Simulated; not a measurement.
## The vacancy V_Al in Al2O3 (R-3c) at charge +1

How does the lattice of Al2O3 (R-3c) respond to V_Al at charge +1, and which states lie at the filling edge? The model is a cell of 80 host atoms with 1 Al taken out.

Main program and level: unnamed code; plane-wave PAW DFT, PBEsol; relaxation and single points of a defect supercell at fixed charge in a uniform background.

## Step 1: Set-up

The cell holds 79 atoms: 31 Al and 48 O. Its edges and angles: a = 10.280 Å, b = 10.280 Å, c = 10.280 Å, α = 55.3°, β = 55.3°, γ = 55.3°. It derives from Al2O3 (space group R-3c). Nearest the centre at fractional (0.426, 0.426, 0.426): O25 at 1.86 Å, O19 at 1.86 Å, O48 at 1.86 Å, O17 at 1.97 Å, O24 at 1.97 Å, O46 at 1.97 Å, Al1 at 2.66 Å, Al32 at 2.80 Å. The cell carries charge +1.

Structure file:

```xyz
79
Lattice="4.7739 2.7562 8.6765 -4.7739 2.7562 8.6765 0.0000 -5.5124 8.6765" Properties=species:S:1:pos:R:3 pbc="T T T"
Al    0.0000    0.0000    8.4326
Al    0.0000    0.0000    1.9252
Al    0.0000    0.0000    4.5822
O     0.9268   -1.3781    5.4228
O     1.6569    0.1136    7.5920
O    -1.6569   -0.1136    5.4228
O     0.7301    1.4917    5.4228
O    -0.7301   -1.4917    7.5920
O    -0.9268    1.3781    7.5920
Al    0.0000   -2.7562   12.7708
Al    0.0000   -2.7562   15.4279
Al    0.0000   -2.7562    6.2634
Al    0.0000   -2.7562    8.9205
O     0.9268   -4.1343    9.7611
O     1.6569   -2.6426   11.9302
O    -1.6569   -2.8698    9.7611
O     0.7301   -1.2645    9.7611
O    -0.7301   -4.2479   11.9302
O    -0.9268   -1.3781   11.9302
Al   -2.3869    1.3781   12.7708
Al   -2.3869    1.3781   15.4279
Al   -2.3869    1.3781    6.2634
Al   -2.3869    1.3781    8.9205
O    -1.4601    0.0000    9.7611
O    -0.7301    1.4917   11.9302
O    -4.0438    1.2645    9.7611
O    -1.6569    2.8698    9.7611
O    -3.1170   -0.1136   11.9302
O    -3.3137    2.7562   11.9302
Al   -2.3869   -1.3781   17.1091
Al   -2.3869   -1.3781   19.7662
Al   -2.3869   -1.3781   10.6017
Al   -2.3869   -1.3781   13.2588
O    -1.4601   -2.7562   14.0994
O    -0.7301   -1.2645   16.2685
O    -4.0438   -1.4917   14.0994
O    -1.6569    0.1136   14.0994
O    -3.1170   -2.8698   16.2685
O    -3.3137    0.0000   16.2685
Al    2.3869    1.3781   12.7708
Al    2.3869    1.3781   15.4279
Al    2.3869    1.3781    6.2634
Al    2.3869    1.3781    8.9205
O     3.3137    0.0000    9.7611
O     4.0438    1.4917   11.9302
O     0.7301    1.2645    9.7611
O     3.1170    2.8698    9.7611
O     1.6569   -0.1136   11.9302
O     1.4601    2.7562   11.9302
Al    2.3869   -1.3781   17.1091
Al    2.3869   -1.3781   19.7662
Al    2.3869   -1.3781   10.6017
Al    2.3869   -1.3781   13.2588
O     3.3137   -2.7562   14.0994
O     4.0438   -1.2645   16.2685
O     0.7301   -1.4917   14.0994
O     3.1170    0.1136   14.0994
O     1.6569   -2.8698   16.2685
O     1.4601    0.0000   16.2685
Al    0.0000    2.7562   17.1091
Al    0.0000    2.7562   19.7662
Al    0.0000    2.7562   10.6017
Al    0.0000    2.7562   13.2588
O     0.9268    1.3781   14.0994
O     1.6569    2.8698   16.2685
O    -1.6569    2.6426   14.0994
O     0.7301    4.2479   14.0994
O    -0.7301    1.2645   16.2685
O    -0.9268    4.1343   16.2685
Al    0.0000    0.0000   21.4474
Al    0.0000    0.0000   24.1045
Al    0.0000    0.0000   14.9400
Al    0.0000    0.0000   17.5970
O     0.9268   -1.3781   18.4376
O     1.6569    0.1136   20.6068
O    -1.6569   -0.1136   18.4376
O     0.7301    1.4917   18.4376
O    -0.7301   -1.4917   20.6068
O    -0.9268    1.3781   20.6068
```

Screening for the image-charge correction: ε∞ = (3.30, 3.30, 3.26), ε0 = (9.72, 9.72, 11.81), from a response run on this crystal (DFPT, PBEsol) at that run's own cell.

The cell's shortest repeat is 9.5 Å.

## Step 2: Geometry, PBEsol

Each atom starts 0.05 Å or so off its site in a random direction: a symmetric start keeps its symmetry, and would miss off-centre moves and Jahn–Teller distortions. Forces are taken at one point at (¼, ¼, ¼). The cell holds 1 electron fewer than the neutral one, with a uniform background that keeps it neutral on the whole.

A first try with fixed occupations did not converge (60 cycles in all, 15 s). This run has a Fermi–Dirac width of 0.01 eV.

qp1.relax_smeared/input.yaml reads:

```yaml
crystal:
  lattice:
    - [2.38693371, 1.37809682, 4.33826903]
    - [-2.38693371, 1.37809682, 4.33826903]
    - [0.0, -2.75619364, 4.33826903]
  atoms:
    - { symbol: Al, position: [0.64792089, 0.64792089, 0.64792089] }
    - { symbol: Al, position: [0.85207911, 0.85207911, 0.85207911] }
    - { symbol: Al, position: [0.14792089, 0.14792089, 0.14792089] }
    - { symbol: Al, position: [0.35207911, 0.35207911, 0.35207911] }
    - { symbol: O, position: [0.44414023, 0.05585977, 0.75] }
    - { symbol: O, position: [0.94414023, 0.25, 0.55585977] }
    - { symbol: O, position: [0.05585977, 0.75, 0.44414023] }
    - { symbol: O, position: [0.75, 0.44414023, 0.05585977] }
    - { symbol: O, position: [0.25, 0.55585977, 0.94414023] }
    - { symbol: O, position: [0.55585977, 0.94414023, 0.25] }
  supercell: [2, 2, 2]
  defects: [{ vacancy: 1 }]
total_charge: 1
basis:
  ecutwfc: 420
  xc_grid: 2
hamiltonian:
  xc: pbesol
kpoints:
  mp_grid: { grid: [1, 1, 1], shift: [0.25, 0.25, 0.25] }
scf:
  occupations: { method: fermi_dirac, width: 0.01 }
  max_iter: 60
output:
  forces: true
  charged_corrections: { epsilon: [3.3, 3.3, 3.26], static_epsilon: [9.72, 9.72, 11.81] }
relax:
  f_tol: 0.02
  max_steps: 80
  random_displacement: { amplitude: 0.05, seed: 9092 }
checkpoint:
  write: "../qp1.relax_smeared.run"
  compress: false
  write_wavefunctions: true
  write_every: 100000
```

Run with:

```console
dft run input.yaml --threads 8 --pin off --max-ram 22609MiB --backend cpu --events-out ev --progress --plain --runs-dir out
```

Numbers of over 12 decimals in the logs are rounded to 6 here.

Log:

```text
[... repeated set-up lines and file paths are left out, and long positions are rounded to six places ...]
Engine: dft, aarch64-unknown-linux-gnu
Pseudopotentials: kind: paw
Pseudopotential: Al, paw, valence charge 3, recommended cutoff 420 eV (normal), Al.paw
Pseudopotential: O, paw, valence charge 6, recommended cutoff 420 eV (normal), O.paw
Functional definition: PBEsol
  exchange = pbesol_x
  correlation = pbesol_c
Crystal: 79 atoms, lattice volume = 684.980 Å³
Basis set: ecut = 420 eV, 13367 PW (Γ), exchange–correlation on 144×144×144 points (8 copies of the dense FFT grid, shifted against one another)
Bands: 269, of which v1, the nominal top of the filled ones, is band 190 counted from 1 (189 counted from 0)
Symmetry: 1 space group operations
k-points: 1
Non-local potential: Al, projectors of the file, l = 0: 2, l = 1: 2, l = 2: 1
Non-local potential: O, projectors of the file, l = 0: 2, l = 1: 2, l = 2: 1
PAW form: soft (Blöchl's): semilocal exchange-correlation on the pseudo side does not see the compensation charge
PAW frozen core: Al, regenerated for the run's functional, and the local potential with it (the file was generated under x = pbe(κ = 0.804, μ = 0.219515), c = pbe(β = 0.066725))
PAW frozen core: O, regenerated for the run's functional, and the local potential with it (the file was generated under x = pbe(κ = 0.804, μ = 0.219515), c = pbe(β = 0.066725))
PAW one-centre angular grid: Al, 110 points (default); XC on 64 Gauss nodes
PAW one-centre angular grid: O, 110 points (default); XC on 64 Gauss nodes
Initial density: superposition of atomic densities (neutral atoms scaled as one to the charged cell's electrons: chi_scale 0, normalization atom), corrected by the library's trained network
Initial wavefunctions: pseudopotential atomic-orbital guess
Functional: x = pbesol(κ = 0.804, μ = 0.123457), c = pbesol(β = 0.046)
SCF iter   1: F=—  HF=-43299.779817 eV  |F-HF|=—  |Δ(HF+E_count)|=         —  Δρ=3.63e-2  dr2=1.36e1  ethr=1.77e-3  ⟨swp⟩=6.0  Hψ=1190  notcnv=0  defer=69
preconditioner: auto → Resta (q_TF=auto, 2.473 Å⁻¹)  ε∞=3.7  [insulator: Δε(μ)=0.055 eV  Ē_g=16.968 eV  σ=0.010 eV  W_gap=0.88  n_scr=174 (ndim 8)  ℏωp=27.7 eV  f_vac=0.001  D(μ)=23.11/eV (n_scr^D=174)  ε∞_Penn≈3.7]
SCF iter   2: F=—  HF=-43298.133610 eV  |F-HF|=—  |Δ(HF+E_count)|=    1.65e0  Δρ=3.71e-2  dr2=1.07e1  ethr=1.77e-3  ⟨swp⟩=2.0  Hψ=460  notcnv=0  defer=72
SCF iter   3: F=—  HF=-43297.898071 eV  |F-HF|=—  |Δ(HF+E_count)|=   2.36e-1  Δρ=2.98e-2  dr2=7.90e0  ethr=1.77e-3  ⟨swp⟩=1.0  Hψ=310  notcnv=0  defer=72
SCF iter   4: F=—  HF=-43297.606710 eV  |F-HF|=—  |Δ(HF+E_count)|=   2.91e-1  Δρ=1.44e-2  dr2=1.25e0  ethr=1.77e-3  ⟨swp⟩=1.0  Hψ=197  notcnv=0  defer=72
SCF iter   5: F=—  HF=-43297.544223 eV  |F-HF|=—  |Δ(HF+E_count)|=   6.25e-2  Δρ=8.30e-3  dr2=6.06e-1  ethr=3.29e-4  ⟨swp⟩=2.0  Hψ=311  notcnv=0  defer=72
SCF iter   6: F=—  HF=-43297.532987 eV  |F-HF|=—  |Δ(HF+E_count)|=   1.12e-2  Δρ=9.51e-3  dr2=5.20e-1  ethr=1.59e-4  ⟨swp⟩=1.0  Hψ=197  notcnv=0  defer=72
SCF iter   7: F=—  HF=-43297.520298 eV  |F-HF|=—  |Δ(HF+E_count)|=   1.27e-2  Δρ=5.13e-3  dr2=2.41e-1  ethr=1.37e-4  ⟨swp⟩=1.0  Hψ=197  notcnv=0  defer=72
SCF iter   8: F=—  HF=-43297.516922 eV  |F-HF|=—  |Δ(HF+E_count)|=   3.38e-3  Δρ=3.05e-3  dr2=8.25e-2  ethr=6.34e-5  ⟨swp⟩=1.0  Hψ=197  notcnv=0  defer=72
SCF iter   9: F=—  HF=-43297.515574 eV  |F-HF|=—  |Δ(HF+E_count)|=   1.35e-3  Δρ=1.86e-3  dr2=3.69e-2  ethr=2.17e-5  ⟨swp⟩=1.0  Hψ=197  notcnv=0  defer=72
SCF iter  10: F=—  HF=-43297.514971 eV  |F-HF|=—  |Δ(HF+E_count)|=   6.03e-4  Δρ=1.04e-3  dr2=9.69e-3  ethr=9.71e-6  ⟨swp⟩=1.0  Hψ=197  notcnv=0  defer=72
SCF iter  11: F=—  HF=-43297.515327 eV  |F-HF|=—  |Δ(HF+E_count)|=   3.56e-4  Δρ=8.87e-4  dr2=8.74e-3  ethr=2.55e-6  ⟨swp⟩=1.0  Hψ=269  notcnv=0  defer=72
SCF iter  12: F=—  HF=-43297.515216 eV  |F-HF|=—  |Δ(HF+E_count)|=   1.11e-4  Δρ=6.41e-4  dr2=4.38e-3  ethr=2.30e-6  ⟨swp⟩=1.0  Hψ=197  notcnv=0  defer=72
SCF iter  13: F=—  HF=-43297.515114 eV  |F-HF|=—  |Δ(HF+E_count)|=   1.01e-4  Δρ=3.71e-4  dr2=1.54e-3  ethr=1.15e-6  ⟨swp⟩=1.0  Hψ=197  notcnv=0  defer=72
SCF iter  14: F=—  HF=-43297.515077 eV  |F-HF|=—  |Δ(HF+E_count)|=   3.73e-5  Δρ=2.57e-4  dr2=7.29e-4  ethr=4.06e-7  ⟨swp⟩=1.0  Hψ=197  notcnv=0  defer=72
SCF iter  15: F=—  HF=-43297.515059 eV  |F-HF|=—  |Δ(HF+E_count)|=   1.77e-5  Δρ=1.87e-4  dr2=3.75e-4  ethr=1.92e-7  ⟨swp⟩=1.0  Hψ=197  notcnv=0  defer=72
SCF iter  16: F=—  HF=-43297.515054 eV  |F-HF|=—  |Δ(HF+E_count)|=   4.91e-6  Δρ=1.36e-4  dr2=1.81e-4  ethr=9.86e-8  ⟨swp⟩=1.0  Hψ=197  notcnv=0  defer=72
SCF iter  17: F=—  HF=-43297.515050 eV  |F-HF|=—  |Δ(HF+E_count)|=   4.54e-6  Δρ=6.51e-5  dr2=4.21e-5  ethr=4.75e-8  ⟨swp⟩=1.0  Hψ=197  notcnv=0  defer=72
SCF iter  18: F=—  HF=-43297.515049 eV  |F-HF|=—  |Δ(HF+E_count)|=   9.57e-7  Δρ=5.21e-5  dr2=2.96e-5  ethr=1.11e-8  ⟨swp⟩=1.0  Hψ=197  notcnv=0  defer=72
SCF iter  19: F=-43297.515040 eV  HF=-43297.515048 eV  |F-HF|=8.48e-6  |Δ(HF+E_count)|=   4.16e-7  Δρ=2.95e-5  dr2=9.18e-6  ethr=2.63e-9  ⟨swp⟩=2.0  Hψ=579  notcnv=0
SCF 1 converged in 19 iterations: F = -43297.515040 eV  dr2 = 9.18e-6
  greatest PAW one-centre occupation: 0.867 electrons in one spin orbital (limit 2), on the O atom at site 47 (counted from 0), in its partial waves of l = 0
relax step   1: F+E_penalty+E_count = -43297.51503988 eV  Δ(F+E_penalty+E_count) = +0.000e0 eV  max|allowed force component| = 2.014e0 eV/Å  Δτ_max = 0.0000 Å  (19 SCF iters, dr2 threshold 1.00e-5 eV, accepted)
[... the SCF cycles and remarks between the steps are left out from here to the last step ...]
relax step   2: F+E_penalty+E_count = -43299.34124206 eV  Δ(F+E_penalty+E_count) = -1.826e0 eV  max|allowed force component| = 1.794e0 eV/Å  Δτ_max = 0.1193 Å  (11 SCF iters, dr2 threshold 1.00e-4 eV, accepted)
relax step   3: F+E_penalty+E_count = -43300.56555984 eV  Δ(F+E_penalty+E_count) = -1.224e0 eV  max|allowed force component| = 2.434e-1 eV/Å  Δτ_max = 0.1233 Å  (11 SCF iters, dr2 threshold 1.00e-4 eV, accepted)
relax step   4: F+E_penalty+E_count = -43300.56003098 eV  Δ(F+E_penalty+E_count) = +5.529e-3 eV  max|allowed force component| = 3.075e-1 eV/Å  Δτ_max = 0.0447 Å  (12 SCF iters, dr2 threshold 3.70e-6 eV, rejected (line search))
relax step   5: F+E_penalty+E_count = -43300.59885896 eV  Δ(F+E_penalty+E_count) = -3.330e-2 eV  max|allowed force component| = 6.995e-2 eV/Å  Δτ_max = 0.0224 Å  (15 SCF iters, accepted)
SCF iter   1: F=—  HF=-43300.615480 eV  |F-HF|=—  |Δ(HF+E_count)|=         —  Δρ=8.02e-3  dr2=6.99e-1  ethr=7.81e-4  ⟨swp⟩=5.0  Hψ=552  notcnv=0  defer=6
SCF iter   2: F=—  HF=-43300.610437 eV  |F-HF|=—  |Δ(HF+E_count)|=   5.04e-3  Δρ=7.25e-3  dr2=3.98e-1  ethr=1.84e-4  ⟨swp⟩=1.0  Hψ=310  notcnv=0  defer=34
SCF iter   3: F=—  HF=-43300.603464 eV  |F-HF|=—  |Δ(HF+E_count)|=   6.97e-3  Δρ=1.44e-3  dr2=2.67e-2  ethr=1.05e-4  ⟨swp⟩=1.0  Hψ=198  notcnv=0  defer=44
SCF iter   4: F=—  HF=-43300.602622 eV  |F-HF|=—  |Δ(HF+E_count)|=   8.42e-4  Δρ=8.76e-4  dr2=2.04e-3  ethr=7.03e-6  ⟨swp⟩=1.0  Hψ=198  notcnv=0  defer=71
SCF iter   5: F=—  HF=-43300.602348 eV  |F-HF|=—  |Δ(HF+E_count)|=   2.74e-4  Δρ=1.14e-3  dr2=1.69e-2  ethr=5.38e-7  ⟨swp⟩=2.0  Hψ=214  notcnv=0  defer=71
SCF iter   6: F=—  HF=-43300.602252 eV  |F-HF|=—  |Δ(HF+E_count)|=   9.61e-5  Δρ=1.07e-3  dr2=1.32e-2  ethr=5.38e-7  ⟨swp⟩=1.0  Hψ=198  notcnv=0  defer=71
SCF iter   7: F=—  HF=-43300.602103 eV  |F-HF|=—  |Δ(HF+E_count)|=   1.49e-4  Δρ=5.90e-4  dr2=3.93e-3  ethr=5.38e-7  ⟨swp⟩=1.0  Hψ=198  notcnv=0  defer=71
SCF iter   8: F=—  HF=-43300.602049 eV  |F-HF|=—  |Δ(HF+E_count)|=   5.44e-5  Δρ=7.16e-5  dr2=4.13e-5  ethr=5.38e-7  ⟨swp⟩=1.0  Hψ=198  notcnv=0  defer=71
SCF iter   9: F=—  HF=-43300.602580 eV  |F-HF|=—  |Δ(HF+E_count)|=   5.31e-4  Δρ=2.58e-5  dr2=5.22e-6  ethr=1.09e-8  ⟨swp⟩=2.0  Hψ=202  notcnv=0  defer=71
SCF iter  10: F=—  HF=-43300.602579 eV  |F-HF|=—  |Δ(HF+E_count)|=   3.71e-7  Δρ=1.90e-5  dr2=3.63e-6  ethr=1.37e-9  ⟨swp⟩=2.0  Hψ=301  notcnv=0  defer=71
SCF iter  11: F=—  HF=-43300.602579 eV  |F-HF|=—  |Δ(HF+E_count)|=   9.31e-8  Δρ=9.08e-6  dr2=7.28e-7  ethr=9.56e-10  ⟨swp⟩=1.0  Hψ=198  notcnv=0  defer=71
SCF iter  12: F=—  HF=-43300.602579 eV  |F-HF|=—  |Δ(HF+E_count)|=   4.77e-8  Δρ=5.64e-6  dr2=3.17e-7  ethr=1.91e-10  ⟨swp⟩=1.0  Hψ=198  notcnv=0  defer=71
SCF iter  13: F=—  HF=-43300.602579 eV  |F-HF|=—  |Δ(HF+E_count)|=   1.59e-8  Δρ=3.06e-6  dr2=1.08e-7  ethr=8.36e-11  ⟨swp⟩=1.0  Hψ=198  notcnv=0  defer=71
SCF iter  14: F=-43300.602579 eV  HF=-43300.602579 eV  |F-HF|=9.66e-9  |Δ(HF+E_count)|=   3.27e-9  Δρ=1.13e-6  dr2=1.11e-8  ethr=2.63e-11  ⟨swp⟩=3.0  Hψ=573  notcnv=0
SCF 6 converged in 14 iterations: F = -43300.602579 eV  dr2 = 1.11e-8
relax step   6: F+E_penalty+E_count = -43300.60257920 eV  Δ(F+E_penalty+E_count) = -3.720e-3 eV  max|allowed force component| = 1.306e-2 eV/Å  Δτ_max = 0.0089 Å  (14 SCF iters, accepted)
NSCF: frozen V_eff on 1 k-points
the band table was solved once a step of the walk had ended and its energy, with any forces and stress, was formed, with the checks that follow a solve (1264 applications of the Hamiltonian). They found nothing against the state; [...]
SCF converged after 14 iterations
Free energy (F): -43300.602579 eV
Harris-Foulkes:  -43300.602579 eV  (|F-HF|=9.66e-9)
Internal energy: -43300.591067 eV  (E = F + TS)
E sigma→0 (E₀):  -43300.596823 eV
Entropy (-TS):   -0.011512 eV (-0.146 meV/atom)
Fermi energy:    7.258441 eV
--- Per-component energies (eV) ---
  E_band       = 327.295351
  E_kinetic    = 9363.650441
  E_local      = -16063.107185  (includes V_loc(G=0)·N_el)
  E_nonlocal   = 2604.742478
  E_hartree    = 5880.743165
  E_xc         = -4786.954498
  E_vxc        = -5484.593271  (∫ρ·V_xc dr)
  E_paw        = -21434.740962  (= ΣΔE_a)
  E_vpaw       = -1855.004153  (= ΣTr[D̂ρ^β])
  E_aug_tail   = 0.120530  (compensation charges beyond the density's cutoff)
  E_ewald      = -18867.332164
  E_core_change = 2.287129  (= ΣΔE_core)
  E_smearing   = -0.011512  (= −TS)
  E_closure    = 0.000000  (closes the sum)
  E_deformation_potential = 18.217051  (in the stress; not in F)
  Σ components = -43300.602579   (vs F -43300.602579, Δ=0.00e0)
--- Forces (eV/Å), atoms counted from 1 ---
  atom   1  Al     0.00075651    -0.00379126     0.01306312
  atom   2  Al     0.00089832    -0.00140375     0.00096655
  [... 14 atoms left out ...]
  atom  17  O      0.00201825    -0.00097593     0.00398182
  [... 1 atom left out ...]
  atom  19  O      0.00400832    -0.00177228     0.00681097
  [... 4 atoms left out ...]
  atom  24  O     -0.00425045     0.00186027     0.00344573
  atom  25  O     -0.00654137    -0.00202670     0.00465863
  [... 6 atoms left out ...]
  atom  32  Al    -0.00163076     0.00489845    -0.00929462
  [... 13 atoms left out ...]
  atom  46  O      0.00605229     0.00439173     0.00038661
  [... 1 atom left out ...]
  atom  48  O      0.00153921     0.00194102     0.00468405
  [... 3 atoms left out ...]
  atom  52  Al    -0.00633850    -0.00308054    -0.00607570
  [... 9 atoms left out ...]
  atom  62  Al     0.00455275    -0.00340225    -0.00843432
  [... 17 atoms left out ...]
  max |Σ_I F_I| component: 6.44e-6 eV/Å
--- Charged-cell corrections in eV (Makov–Payne, q = +1.000 e, ε = [9.720, 9.720, 11.810]) ---
  F (periodic)     = -43300.602579  (uncorrected; the corrections below are reported, never added to it)
  E_corr1          = +0.227441  (monopole, q²α_M/2ε̄L, of the cell on which ε is isotropic)
  F Makov-Payne    = -43300.375138  (F + E_corr1; no measured alignment; for a localised charge, not one spread in a band: unchecked)
  no potential alignment in this run, which stands beside a crystal: run the host's input off dft write-host-input, and read the two finished runs by dft place-levels (neither reads a slab, a wire or a sheet, whose cell leaves a vacuum)
--- Band table (eV) ---
  k-point 0: bands = ["-11.8561", "-11.3388", "-10.9168", "-10.9138", [... 261 left out ...] "20.1716", "20.3111", "20.3310", "20.4044"]
--- Relaxed structure (6 steps of the walk, 5 accepted, 0 SCFs on fresh bases) ---
  F+E_penalty+E_count = -43300.60257920 eV   max|allowed force component| = 1.306e-2 eV/Å
  atoms:
    - { symbol: Al, position: [0.328140, 0.327243, 0.328582] }
    - { symbol: Al, position: [0.074106, 0.073239, 0.074550] }
    [... 14 atoms left out ...]
    - { symbol: O, position: [0.370321, 0.208158, 0.531740] }
    [... 1 atom left out ...]
    - { symbol: O, position: [0.259656, 0.474642, 0.644091] }
    [... 4 atoms left out ...]
    - { symbol: O, position: [0.209074, 0.530323, 0.370842] }
    - { symbol: O, position: [0.475557, 0.642750, 0.260125] }
    [... 6 atoms left out ...]
    - { symbol: Al, position: [0.085416, 0.569922, 0.566757] }
    [... 13 atoms left out ...]
    - { symbol: O, position: [0.531206, 0.369474, 0.209626] }
    [... 1 atom left out ...]
    - { symbol: O, position: [0.643613, 0.258809, 0.475982] }
    [... 3 atoms left out ...]
    - { symbol: Al, position: [0.566322, 0.084493, 0.571247] }
    [... 9 atoms left out ...]
    - { symbol: Al, position: [0.570792, 0.565418, 0.085880] }
    [... 17 atoms left out ...]
```

Wall time 39 s (8 threads of Arm Neoverse V2, shared host); peak memory 1.4 GiB; 4.6 min of CPU time.

Relaxation path:

```
step  energy less that of the first step (eV)  largest force component (eV/Å)
   1                                   0.0000                          2.0139
   2                                  -1.8262                          1.7940
   3                                  -3.0505                          0.2434
   4                                  -3.0450                          0.3075
   5                                  -3.0838                          0.0699
   6                                  -3.0875                          0.0131
```

Relaxation step 4 was tried and not accepted.

The atoms that moved most (Å, from the sites as typed, ahead of the random displacement, the mean shift of all atoms taken out):

```
atom      dx      dy      dz  length
 O25  -0.072   0.162   0.030   0.180
 O19  -0.104  -0.144   0.029   0.179
 O48   0.176  -0.018   0.029   0.179
 O17   0.040  -0.067  -0.128   0.150
 O24  -0.078  -0.001  -0.128   0.150
 O46   0.038   0.067  -0.128   0.149
 Al1   0.000   0.000   0.105   0.105
Al32   0.070   0.065   0.002   0.095
```

The largest force component ends at 0.0131 eV/Å, within the tolerance of 0.02 eV/Å. The energy fell by 3.09 eV, counted from the randomly displaced start.

Neighbours of the ideal centre at the end:

```
atom  distance (Å)
 O25         2.028
 O19         2.035
 O48         2.037
 O24         2.115
 O46         2.116
 O17         2.123
 Al1         2.552
Al62         2.702
Al32         2.706
Al52         2.714
```

(Continued in part 2 of 2.)

[Logs are printed without paths, hosts, clocks, repeated set-up lines and the standing remarks that a program may print on its own settings, such as how far it seeks lower states.]

[Hosts, paths, dates, database ids (printed as entryN), source tags and the programs' standing remarks are cut or masked in the printed files.]

[A defect's name tells the site on which it was built; relaxed atoms can leave that site.]

[For some hosts the program warned that the k-mesh of the response run may be too coarse for force constants and the static dielectric constant; such warnings are not shown here.]
